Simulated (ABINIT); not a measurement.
# WS2 (Tungstenite): a self-consistent loop beyond G0W0, cycle by cycle, part 2 of 2

Wanted: G0W0 and self-consistent gaps of WS2 (Tungstenite), with the cost of the cycles.

ABINIT 10.8.3; LDA and many-body steps on it, plane waves. Known limits of the many-body steps: not at the basis limit; no spin-orbit coupling.

So far. Step 11 (QSGW, cycle 3): Against the cycle before, the gap moves by +0.024 eV.

## Step 14: QSGW, cycle 4

This step: QSGW on LDA, plane waves, norm-conserving pseudopotentials.

The input, run.abi:

```
acell 3*1.0 Angstrom
rprim 
  1.579000000014 0.911636075086 6.163333333296
  -1.579000000014 0.911636075086 6.163333333296
  0.000000000000 -1.823272150090 6.163333333308
ntypat 2
znucl 74 16
natom 3
typat 1 2 2
xred 
  0.000000000000 0.000000000000 0.000000000000
  0.249700000000 0.249700000000 0.249700000000
  0.419000000000 0.419000000000 0.419000000000
pp_dirpath "pseudos"
pseudos "W.upf, S.upf"
ecut 29
ngkpt 4 4 4
nshiftk 1
shiftk 0 0 0
kptopt 1
chksymbreak 0
istwfk *1
occopt 1
irdwfk 1
optdriver 4
nband 43
gwcalctyp 28
ecutsigx 29
symsigma 0
nkptgw 13
kptgw 
  0.0000000000 0.0000000000 0.0000000000
  0.2500000000 0.0000000000 0.0000000000
  0.5000000000 0.0000000000 0.0000000000
  0.2500000000 0.2500000000 0.0000000000
  0.5000000000 0.2500000000 0.0000000000
  -0.2500000000 0.2500000000 0.0000000000
  0.5000000000 0.5000000000 0.0000000000
  0.2500000000 0.2500000000 0.2500000000
  0.5000000000 0.2500000000 0.2500000000
  -0.2500000000 0.2500000000 0.2500000000
  0.5000000000 0.5000000000 0.2500000000
  -0.2500000000 0.5000000000 0.2500000000
  0.5000000000 0.5000000000 0.5000000000
bdgw 
  7 19
  7 19
  7 19
  7 19
  7 19
  7 19
  7 19
  7 19
  7 19
  7 19
  7 19
  7 19
  7 19
ecuteps 3.2
irdscr 1
ppmodel 1
irdqps 1
rhoqpmix 0.3
indata_prefix "in"
outdata_prefix "out"
tmpdata_prefix "tmp"
```

The run is started by

```console
OMP_NUM_THREADS=1 mpirun -n 4 abinit run.abi > log
```

It took 7.3 min on 4 MPI ranks of Arm Neoverse V1, shared host; peak memory 3.2 GiB.

This step gave:

* quasiparticle gap on the mesh: 2.047 eV
* gap of the density functional on the mesh: 1.296 eV
* k of the valence top: 0.5, 0.5, 0.5
* k of the conduction bottom: 0.25, 0, 0
* least direct quasiparticle gap on the computed points: 3.135 eV

Against the cycle before, the gap moves by +0.007 eV.

## Step 15: Screening, 4×4×4 mesh, 43 bands, screening to 87.1 eV

This step: RPA screening on LDA, plane waves, norm-conserving pseudopotentials.

The input, run.abi:

```
acell 3*1.0 Angstrom
rprim 
  1.579000000014 0.911636075086 6.163333333296
  -1.579000000014 0.911636075086 6.163333333296
  0.000000000000 -1.823272150090 6.163333333308
ntypat 2
znucl 74 16
natom 3
typat 1 2 2
xred 
  0.000000000000 0.000000000000 0.000000000000
  0.249700000000 0.249700000000 0.249700000000
  0.419000000000 0.419000000000 0.419000000000
pp_dirpath "pseudos"
pseudos "W.upf, S.upf"
ecut 29
ngkpt 4 4 4
nshiftk 1
shiftk 0 0 0
kptopt 1
chksymbreak 0
istwfk *1
occopt 1
irdwfk 1
optdriver 3
nband 43
ecuteps 3.2
inclvkb 2
awtr 1
symchi 1
gwcalctyp 28
mbpt_sciss 1.076 eV
nqptdm 1
qptdm 
  0 0 0
indata_prefix "in"
outdata_prefix "out"
tmpdata_prefix "tmp"
```

It took 6.2 s on 4 MPI ranks; peak memory 1.5 GiB.

Numbers from this step:

| Property | Result |
| --- | --- |
| ε∞ with local fields, on this mesh, along the program's q direction | 8.791 |
| the same without local fields | 9.907 |
| plasma frequency | 25.95 eV |
| plane waves in the screening matrix | 99 |

This screening uses the functional's bands under a rigid shift, the mean opening of the cycle before.

## Step 16: Screening, 4×4×4 mesh, 43 bands, screening to 87.1 eV

This step: RPA screening on LDA from quasiparticle energies and orbitals, plane waves, norm-conserving pseudopotentials.

run.abi: that of step 15 with these lines changed.

```diff
@@ -30,7 +30,18 @@
 symchi 1
+irdqps 1
 gwcalctyp 28
-mbpt_sciss 1.076 eV
-nqptdm 1
+nqptdm 12
 qptdm 
-  0 0 0
+  0.2500000000 0.0000000000 0.0000000000
+  0.5000000000 0.0000000000 0.0000000000
+  0.2500000000 0.2500000000 0.0000000000
+  0.5000000000 0.2500000000 0.0000000000
+  -0.2500000000 0.2500000000 0.0000000000
+  0.5000000000 0.5000000000 0.0000000000
+  0.2500000000 0.2500000000 0.2500000000
+  0.5000000000 0.2500000000 0.2500000000
+  -0.2500000000 0.2500000000 0.2500000000
+  0.5000000000 0.5000000000 0.2500000000
+  -0.2500000000 0.5000000000 0.2500000000
+  0.5000000000 0.5000000000 0.5000000000
 indata_prefix "in"
```

The input, mrgscr.stdin:

```
2
merged
q0_SCR
out_SCR
1
```

The run is started by

```console
OMP_NUM_THREADS=1 mpirun -n 4 abinit run.abi > log; mrgscr < mrgscr.stdin
```

Run time: 45 s. Hardware: 4 MPI ranks; peak memory 1.4 GiB.

Numbers from this step:

- plasma frequency: 25.95 eV
- plane waves in the screening matrix: 99

This screening reads the quasiparticle levels of the cycle before.

## Step 17: QSGW, cycle 5

This step: QSGW on LDA, plane waves, norm-conserving pseudopotentials.

run.abi: that of step 16 with these lines changed.

```diff
@@ -24,12 +24,10 @@
 irdwfk 1
-optdriver 3
+optdriver 4
 nband 43
-ecuteps 3.2
-inclvkb 2
-awtr 1
-symchi 1
-irdqps 1
 gwcalctyp 28
-nqptdm 12
-qptdm 
+ecutsigx 29
+symsigma 0
+nkptgw 13
+kptgw 
+  0.0000000000 0.0000000000 0.0000000000
   0.2500000000 0.0000000000 0.0000000000
@@ -46,2 +44,21 @@
   0.5000000000 0.5000000000 0.5000000000
+bdgw 
+  7 19
+  7 19
+  7 19
+  7 19
+  7 19
+  7 19
+  7 19
+  7 19
+  7 19
+  7 19
+  7 19
+  7 19
+  7 19
+ecuteps 3.2
+irdscr 1
+ppmodel 1
+irdqps 1
+rhoqpmix 0.3
 indata_prefix "in"
```

The run is started by

```console
OMP_NUM_THREADS=1 mpirun -n 4 abinit run.abi > log
```

Run time: 7.4 min. Hardware: 4 MPI ranks; peak memory 3.3 GiB; 30 min of CPU time.

This step gave:

```yaml
quasiparticle_gap_on_the_mesh: 2.049 eV
gap_of_the_density_functional_on_the_mesh: 1.296 eV
k_of_the_valence_top: 0.5, 0.5, 0.5
k_of_the_conduction_bottom: 0.25, 0, 0
least_direct_quasiparticle_gap_on_the_computed_points: 3.124 eV
```

Against the cycle before, the gap moves by +0.002 eV.

## Step 18: The runs together

Times are wall times on 4 MPI ranks of Arm Neoverse V1, shared host, good to a factor of about two. A run's time includes the screening step that it read.

```
          run   mesh  bands  screening cutoff (eV)  DFT gap (eV)  gap on the mesh (eV)  direct (eV)  ε∞ used     time
         G0W0  4×4×4     43                   87.1         1.296                 1.833        2.850    10.51     61 s
QSGW, cycle 1  4×4×4     43                   87.1         1.296                 1.964        2.925    10.51  8.2 min
QSGW, cycle 2  4×4×4     43                   87.1         1.296                 2.016        3.047     8.81  8.2 min
QSGW, cycle 3  4×4×4     43                   87.1         1.296                 2.040        3.140     8.80  8.3 min
QSGW, cycle 4  4×4×4     43                   87.1         1.296                 2.047        3.135     8.80  8.2 min
QSGW, cycle 5  4×4×4     43                   87.1         1.296                 2.049        3.124     8.79  8.2 min
```

## Step 19: Results

| Quantity | Value |
| --- | --- |
| G0W0 | 1.833 eV |
| QSGW, cycle 1 | 1.964 eV |
| QSGW, cycle 2 | 2.016 eV |
| QSGW, cycle 3 | 2.040 eV |
| QSGW, cycle 4 | 2.047 eV |
| QSGW, cycle 5 | 2.049 eV |
| known limits | not at the basis limit; no spin-orbit coupling |

What this shows: Only the bands that the input lists are updated; the others, empty or deep, keep the functional's energies or take a rigid shift. QSGW ends at 2.05 eV, +0.22 eV from G0W0, after 5 cycles that took 40 min beside the first screening; the last moved the gap by 0.002 eV. Bands and cutoff are finite, so the gap is not at the basis limit. The miss can reach some tenths of an eV and take either sign; the mesh is an error of its own. A denser mesh or path gives a starting gap of 0.94 eV: the GW mesh misses a band edge, so its gaps are not the fundamental one. In the updated screening the q = 0 part is built from Kohn-Sham bands under a rigid shift, the other q from the quasiparticle levels. The many-body steps are scalar-relativistic: spin-orbit coupling is not in them.

[Paths, hosts, dates, memory and timing lines, banners, echoed tables and standing remarks are left out of the program output.]

[Logs are printed without paths, hosts, clocks, repeated set-up lines and the standing remarks that a program may print on its own settings, such as how far it seeks lower states.]

[Runs of the session that timed out or met a known fault of the program may be left out.]

[Hosts, paths, dates, database ids (printed as entryN), source tags and the programs' standing remarks are cut or masked in the printed files.]

[G0W0 gaps are taken among the corrected bands and points alone; a level outside them can change the order at an edge.]

[Where the unnamed code stands beside ABINIT at settings called matched, ABINIT's density can come from a denser mesh and the files from another edition; pairs whose starting gaps differed by over 0.03 eV were left out, so agreement reads better than it is.]
